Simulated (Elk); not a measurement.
# Optical response of CaF2 (Fluorite)

Wanted: where CaF2 (Fluorite) starts to absorb, how strongly, and its refractive index.

Program: Elk 11.2.3 (patched build). Level of theory: DFT, PBE, all-electron APW+lo, Dirac cores, scalar-relativistic bands, independent-particle optical response without local fields. Results are calculated unless marked as measured.

### 1. Starting point

Symmetry: Fm-3m, No. 225, cubic system. Conventional cell: a = 5.462 Å, b = 5.462 Å, c = 5.462 Å, α = 90.00°, β = 90.00°, γ = 90.00°. Nearest to Ca lie 8 F at 2.37 Å. F has 4 Ca at 2.37 Å nearest. Farther neighbours and most contacts between anions are not listed.

### 2. Ground state

The self-consistent density comes first; it also tells whether there is a gap, which decides the occupations and the need for a Drude term.

This step: DFT, PBE, all-electron APW+lo, Dirac cores, scalar-relativistic bands, ground state (Elk 11.2.3 (patched build)).

File elk.in:

```
tasks
  0
  120

xctype
  20

nempty
  9

lorbcnd
  .true.

rgkmax
  7.0

swidth
  0.0018375

maxscl
  100

epsengy
  1e-05

sppath
  './'

avec
  0.000000000000 5.160842046353 5.160842046353
  5.160842046353 0.000000000000 5.160842046353
  5.160842046353 5.160842046353 0.000000000000

atoms
  2
  'Ca.in'
  1
  0.000000000000 0.000000000000 0.000000000000   0.000 0.000 0.000
  'F.in'
  2
  0.750000000000 0.750000000000 0.750000000000   0.000 0.000 0.000
  0.250000000000 0.250000000000 0.250000000000   0.000 0.000 0.000

ngridk
  9 9 9
```

On the command line:

```console
$ OMP_NUM_THREADS=4 elk
```

Numbers of over 12 decimals in the logs are rounded to 6 here.

What it wrote:

```text
┌─────────────────────────┐
│ Elk code version 11.2.3 │
└─────────────────────────┘

All units are atomic (Hartree, Bohr, etc.)

┌─────────────────────────────────────────────────┐
│ Ground-state run starting from atomic densities │
└─────────────────────────────────────────────────┘

Lattice vectors :
   0.000000000       5.160842046       5.160842046
   5.160842046       0.000000000       5.160842046
   5.160842046       5.160842046       0.000000000

Reciprocal lattice vectors :
 -0.6087364475      0.6087364475      0.6087364475
  0.6087364475     -0.6087364475      0.6087364475
  0.6087364475      0.6087364475     -0.6087364475

Unit cell volume      :    274.9107339
Brillouin zone volume :   0.9022936643

Muffin-tin inner radius fraction :   0.1000000000E-01

Nuclei treated as point charges

Species : 1 (Ca)
 parameters loaded from : Ca.in
 name : calcium
 nuclear charge    :   -20.00000000
 electronic charge :    20.00000000
 atomic mass :    73057.72475
 muffin-tin radius :    2.400000000
 number of radial points in muffin-tin :    993
 inner part over the whole radius :   0.9970789793E-02
 number on inner part of muffin-tin    :    698
 approximate nuclear radius :   0.6614485811E-04
 number of mesh points to nuclear radius :    321
 atomic positions (lattice), magnetic fields (Cartesian) :
  1 :   0.00000000  0.00000000  0.00000000    0.00000000  0.00000000  0.00000000

Species : 2 (F)
 parameters loaded from : F.in
 name : fluorine
 nuclear charge    :   -9.000000000
 electronic charge :    9.000000000
 atomic mass :    34631.97045
 muffin-tin radius :    2.000000000
 number of radial points in muffin-tin :    593
 inner part over the whole radius :   0.9949055222E-02
 number on inner part of muffin-tin    :    410
 approximate nuclear radius :   0.5278478738E-04
 number of mesh points to nuclear radius :    175
 atomic positions (lattice), magnetic fields (Cartesian) :
  1 :  -0.25000000 -0.25000000 -0.25000000    0.00000000  0.00000000  0.00000000
  2 :   0.25000000  0.25000000  0.25000000    0.00000000  0.00000000  0.00000000

Total number of atoms per unit cell :    3
Total muffin-tin volume :    124.9264791
 ratio of muffin-tin to unit cell volume :   0.4544256141

Spin treatment :
 spin-unpolarised

Number of Bravais lattice symmetries :   48
Number of crystal symmetries         :   48
Crystal has inversion symmetry
Real symmetric eigensolver will be used

k-point grid :      9     9     9
k-point offset :    0.000000000       0.000000000       0.000000000
k-point set is reduced with full crystal symmetry group
Total number of k-points :       35

Muffin-tin radius times maximum |G+k| :    7.000000000
 using average radius
Maximum |G+k| for APW functions       :    3.281250000
Maximum (1/2)|G+k|²                   :    5.383300781
Maximum |G| for potential and density :    12.00000000
Constant for pseudocharge density :    7
 order of it for each species :   14  14
 order of it for pair densities of each species (exact exchange by exxq0 0: 14) :   12   8
Radial integration step length :    1

G-vector grid sizes :     28    28    28
Number of G-vectors :     7991

Maximum angular momentum used for
 APW functions            :    8
 outer part of muffin-tin :    6
 inner part of muffin-tin :    2

Total nuclear charge    :   -38.00000000
Total core charge       :    14.00000000
Total valence charge    :    24.00000000
Total excess charge     :    0.000000000
Total electronic charge :    38.00000000

Effective Wigner radius, rₛ :    1.199793479

Number of empty states         :     27
Total number of valence states :     40
Total number of core states    :     14

Conduction state local-orbitals added automatically
Third-order local-orbitals added for an l without core states : F
Total number of local-orbitals :    171

Exchange-correlation functional :     20     0     0
 Perdew-Burke-Ernzerhof, Phys. Rev. Lett. 77, 3865 (1996)
 gradient requirement :    1
 generalised gradient approximation (GGA)

Smearing type :    3
 Fermi-Dirac
Smearing width :   0.1837500000E-02
Effective electronic temperature (K) :    580.2366081

Mixing type :    3
 Broyden mixing, J. Phys. A: Math. Gen. 17, L317 (1984)

Kohn-Sham potential initialised from atomic data

┌──────────────────────────────┐
│ Self-consistent loop started │
└──────────────────────────────┘

┌─────────────────┐
│ Loop number : 1 │
└─────────────────┘

Energies :
 Fermi                       :    -0.158591
 sum of occupied eigenvalues :     -501.81800226139
 electron kinetic            :      888.62081936163
 core electron kinetic       :      790.09043963605
 Coulomb                     :     -1711.7074259317
 Coulomb potential           :     -1308.5994530543
 nuclear-nuclear             :     -161.34106998079
 electron-nuclear            :     -1797.9325573649
 Hartree                     :      247.56620141397
 Madelung                    :     -1057.4076994046
 xc potential                :     -81.839368568744
 exchange                    :     -56.085265595888
 correlation                 :     -1.442304
 electron entropic           :    -0.44051699935124E-11
 total energy                :     -880.61417658943

Density of states at Fermi energy :   0.5443222497E-07
 (states/Hartree/unit cell)

Estimated indirect band gap :   0.3200414166
 from k-point 25 to k-point 1
Estimated direct band gap   :   0.3265860119
 at k-point 1

Charges :
 core                        :    14.00000000
 valence                     :    24.00000000
 interstitial                :    1.453040408
 muffin-tins (core leakage)
  species : 1 (Ca)
   atom 1                    :    18.09612452     ( -0.1988361582E-06)
  species : 2 (F)
   atom 1                    :    9.225417534     ( -0.2954243472E-06)
   atom 2                    :    9.225417534     ( -0.2954243472E-06)
 total in muffin-tins        :    36.54695959
 total calculated charge     :    37.99999354
 total charge                :    38.00000000
 error                       :   0.6459789873E-05

┌─────────────────┐
│ Loop number : 2 │
└─────────────────┘

Energies :
 Fermi                       :    -0.155880
 sum of occupied eigenvalues :     -501.74968842857
 electron kinetic            :      888.35144771499
 core electron kinetic       :      790.01066452722
 Coulomb                     :     -1711.6430114583
 Coulomb potential           :     -1308.5946998337
 nuclear-nuclear             :     -161.34106998079
 electron-nuclear            :     -1797.8077927643
 Hartree                     :      247.50585128680
 Madelung                    :     -1057.3456615415
 xc potential                :     -81.506436309876
 exchange                    :     -56.075068686318
 correlation                 :     -1.442260
 electron entropic           :    -0.44023947978381E-11
 total energy                :     -880.80889230072

Density of states at Fermi energy :   0.5443727568E-07
 (states/Hartree/unit cell)

Estimated indirect band gap :   0.3185622910
 from k-point 25 to k-point 1
Estimated direct band gap   :   0.3251593077
 at k-point 1

Charges :
 core                        :    14.00000000
 valence                     :    24.00000000
 interstitial                :    1.458451079
 muffin-tins (core leakage)
  species : 1 (Ca)
   atom 1                    :    18.09871421     ( -0.1988384390E-06)
  species : 2 (F)
   atom 1                    :    9.221417356     ( -0.2954242100E-06)
   atom 2                    :    9.221417356     ( -0.2954242100E-06)
 total in muffin-tins        :    36.54154892
 total calculated charge     :    37.99999390
 total charge                :    38.00000000
 error                       :   0.6096930449E-05

RMS change in Kohn-Sham potential (target) :    1.108726685     (  0.1000000000E-05)
Absolute change in total energy (target)   :   0.1947157113     (  0.1000000000E-04)

[... 13 loops left out ...]

┌──────────────────┐
│ Loop number : 16 │
└──────────────────┘

Energies :
 Fermi                       :     0.18102670798700E-01
 sum of occupied eigenvalues :     -496.45396893537
 electron kinetic            :      885.55455425705
 core electron kinetic       :      789.88880112710
 Coulomb                     :     -1708.8897811899
 Coulomb potential           :     -1308.2330499666
 nuclear-nuclear             :     -161.34106998079
 electron-nuclear            :     -1792.5891006283
 Hartree                     :      245.04038941921
 Madelung                    :     -1054.7732562066
 xc potential                :     -73.775473225825
 exchange                    :     -55.663484577715
 correlation                 :     -1.441060
 electron entropic           :    -0.42614784344576E-11
 total energy                :     -880.43977176505

Density of states at Fermi energy :   0.5443594154E-07
 (states/Hartree/unit cell)

Estimated indirect band gap :   0.2704201836
 from k-point 25 to k-point 1
Estimated direct band gap   :   0.2790794345
 at k-point 1

Charges :
 core                        :    14.00000000
 valence                     :    24.00000000
 interstitial                :    1.679811492
 muffin-tins (core leakage)
  species : 1 (Ca)
   atom 1                    :    18.20595278     ( -0.1987636988E-06)
  species : 2 (F)
   atom 1                    :    9.057117863     ( -0.2954230873E-06)
   atom 2                    :    9.057117863     ( -0.2954230873E-06)
 total in muffin-tins        :    36.32018851
 total calculated charge     :    38.00000267
 total charge                :    38.00000000
 error                       :   0.2667430678E-05

RMS change in Kohn-Sham potential (target) :   0.2538500783E-07 (  0.1000000000E-05)
Absolute change in total energy (target)   :   0.3759884862E-05 (  0.1000000000E-04)

Convergence targets achieved

┌──────────────────┐
│ Loop number : 17 │
└──────────────────┘

Energies :
 Fermi                       :     0.18102683798398E-01
 sum of occupied eigenvalues :     -496.45396843760
 electron kinetic            :      885.55455451326
 core electron kinetic       :      789.88880121535
 Coulomb                     :     -1708.8897810447
 Coulomb potential           :     -1308.2330498797
 nuclear-nuclear             :     -161.34106998079
 electron-nuclear            :     -1792.5891003958
 Hartree                     :      245.04038933193
 Madelung                    :     -1054.7732561048
 xc potential                :     -73.775473071197
 exchange                    :     -55.663484573171
 correlation                 :     -1.441060
 electron entropic           :    -0.42614777643563E-11
 total energy                :     -880.43977135851

Density of states at Fermi energy :   0.5443594027E-07
 (states/Hartree/unit cell)

Estimated indirect band gap :   0.2704201708
 from k-point 25 to k-point 1
Estimated direct band gap   :   0.2790794217
 at k-point 1

Charges :
 core                        :    14.00000000
 valence                     :    24.00000000
 interstitial                :    1.679811482
 muffin-tins (core leakage)
  species : 1 (Ca)
   atom 1                    :    18.20595278     ( -0.1987640204E-06)
  species : 2 (F)
   atom 1                    :    9.057117869     ( -0.2954226979E-06)
   atom 2                    :    9.057117869     ( -0.2954226979E-06)
 total in muffin-tins        :    36.32018852
 total calculated charge     :    38.00000267
 total charge                :    38.00000000
 error                       :   0.2667422983E-05

┌──────────────────────────────┐
│ Self-consistent loop stopped │
└──────────────────────────────┘

Wrote STATE.OUT
```

It took 7.8 s on 4 threads of Arm Neoverse V2, shared host; peak memory 0.1 GiB; 25 s of CPU time.

Numbers from this step:

| Quantity | Value |
| --- | --- |
| total energy | -880.4 Ha |
| Fermi energy | 0.4926 eV |
| DOS at the Fermi level | 2.00e-9 states/eV/cell |
| gap on the k-mesh | 7.359 eV |
| direct gap on the mesh | 7.594 eV |

There is a gap, 7.36 eV on this mesh (points off the mesh can give less), so no carriers' term is needed.

### 3. Independent particles

The spectrum is a sum over vertical transitions between filled and empty bands at the fixed density, so many empty bands are needed.

This step: DFT, PBE, all-electron APW+lo, Dirac cores, scalar-relativistic bands, independent-particle optical response without local fields (Elk 11.2.3 (patched build)).

Edit elk.in of step 2 so:

```diff
@@ -1,4 +1,6 @@
 tasks
-  0
-  120
+  121
+
+optcomp
+  1 1
 
@@ -17,9 +19,7 @@
 swidth
-  0.0018375
+  0.0055124
 
-maxscl
-  100
-
-epsengy
-  1e-05
+wplot
+  400 100 0
+  0.0 0.51449
```

On the command line:

```console
$ OMP_NUM_THREADS=4 elk
```

What it wrote:

```text
┌─────────────────────────────────┐
│ Elk code version 11.2.3 started │
└─────────────────────────────────┘

Info(readinput): the functional depends on the density's gradient
 muffin-tin radial points multiplied by    2.00000
 (not where nrmtscf is given)

┌────────────────────┐
│ Current task : 121 │
└────────────────────┘

Info(dielectric):
 dielectric tensor written to EPSILON_ij.OUT
 optical conductivity written to SIGMA_ij.OUT
 for components
  i = 1, j = 1

┌──────────────────┐
│ Elk code stopped │
└──────────────────┘
```

Elapsed: 0.93 s, on 4 threads; peak memory 0.04 GiB; 3.6 s of CPU time.

Numbers from this step:

```
electronic dielectric constant ε∞, mean over x, y and z (by symmetry where fewer were run) : 2.217
```

Sum at mesh points, not converged in k; values under the direct gap are tails of Lorentzian lines. Im ε, E ∥ x against photon energy; read off at these points:

photon energy (eV), Im ε, E ∥ x and a bar:
```
     0.00       0.00 
     0.50       0.00 
     1.00       0.00 
     1.50       0.00 
     2.00       0.00 
     2.50       0.01 
     3.00       0.01 
     3.50       0.01 
     4.00       0.01 
     4.50       0.01 
     5.00       0.02 
     5.50       0.02 
     6.00       0.03 
     6.50       0.04 
     7.00       0.06 
     7.50       0.13 #
     8.00       0.50 ###
     8.50       0.51 ###
     9.00       0.66 ####
     9.50       1.04 #######
    10.00       2.54 #################
    10.50       4.06 ##########################
    10.68       4.61 ##############################
    11.00       4.17 ###########################
    11.50       2.69 #################
    12.00       2.31 ###############
    12.50       2.20 ##############
    13.00       1.55 ##########
    13.50       0.92 ######
```

Sum at mesh points, not converged in k. Table of reflectivity at normal incidence, E ∥ x by photon energy; read off at these points:

photon energy (eV), reflectivity at normal incidence, E ∥ x (%) and a bar from the least value:
```
     0.00        3.9 
     0.50        3.9 
     1.00        3.9 
     1.50        3.9 
     2.00        4.0 
     2.50        4.1 
     3.00        4.2 
     3.50        4.3 #
     4.00        4.4 #
     4.50        4.6 #
     5.00        4.8 #
     5.50        5.1 ##
     6.00        5.4 ##
     6.50        5.9 ###
     7.00        6.5 ####
     7.50        7.5 ######
     8.00        8.4 #######
     8.50        9.4 #########
     9.00        9.8 #########
     9.50       12.3 #############
    10.00       17.5 #####################
    10.50       20.4 #########################
    11.00       23.3 ##############################
    11.13       23.4 ##############################
    11.50       18.7 #######################
    12.00       16.3 ###################
    12.50       16.5 ###################
    12.74       19.9 #########################
    13.00       18.3 ######################
    13.50       15.5 ##################
```

Sum at mesh points, not converged in k; values under the direct gap are tails of Lorentzian lines. Loss function −Im 1/ε at q → 0, E ∥ x against energy loss; read off at these points:

```
energy loss (eV)  loss function −Im 1/ε at q → 0, E ∥ x
            0.00                                      0
            0.50                                 2.1e-4
            1.00                                 4.3e-4
            1.50                                 6.6e-4
            2.00                                 8.9e-4
            2.50                                0.00114
            3.00                                0.00141
            3.50                                0.00171
            4.00                                0.00204
            4.50                                0.00243
            5.00                                0.00288
            5.50                                0.00343
            6.00                                0.00414
            6.50                                0.00514
            7.00                                0.00686
            7.50                                 0.0134
            8.00                                 0.0468
            8.50                                 0.0415
            9.00                                 0.0511
            9.50                                 0.0585
           10.00                                 0.0851
           10.50                                  0.139
           11.00                                  0.222
           11.50                                  0.358
           12.00                                  0.408
           12.50                                  0.436
           13.00                                  0.644
           13.50                                   1.08
           13.68                                   1.21
```

From ε follow the optical constants at some laser and lamp lines:

```csv
wavelength (nm),n,k,R (%),1/α
1550,1.49,0.001,3.9,216 µm
633,1.50,0.001,4.0,34 µm
532,1.50,0.002,4.0,24 µm
450,1.51,0.002,4.1,16 µm
308,1.53,0.004,4.4,6.6 µm
248,1.56,0.005,4.8,3.6 µm
193,1.63,0.011,5.8,1.4 µm
```

Below the direct gap, k and the depth come from the tails of the Lorentzian lines, not from transitions.

### 4. Results

* electronic dielectric constant ε∞, mean over x, y and z (by symmetry where fewer were run) (independent particles): 2.22

**Reading.** At this level (PBE, independent particles) CaF2 has ε∞ = 2.22 and n = 1.49 at 1550 nm. On the mesh the gap is 7.36 eV and the least direct gap 7.59 eV, so on this mesh the band edges lie at different points. Excitons and phonon-assisted transitions are missing, and so are local fields; PBE gaps are as a rule too small, which pulls the onset down and ε∞ up. The sum runs over mesh points 0.22 Å⁻¹ apart with no interpolation, so peaks are partly noise of the mesh and static values carry its error.

[Machine, clock and banner lines and Python warnings are left out of the logs.]

[Logs are printed without paths, hosts, clocks, repeated set-up lines and the standing remarks that a program may print on its own settings, such as how far it seeks lower states.]

[Hosts, paths, dates, database ids (printed as entryN), source tags and the programs' standing remarks are cut or masked in the printed files.]
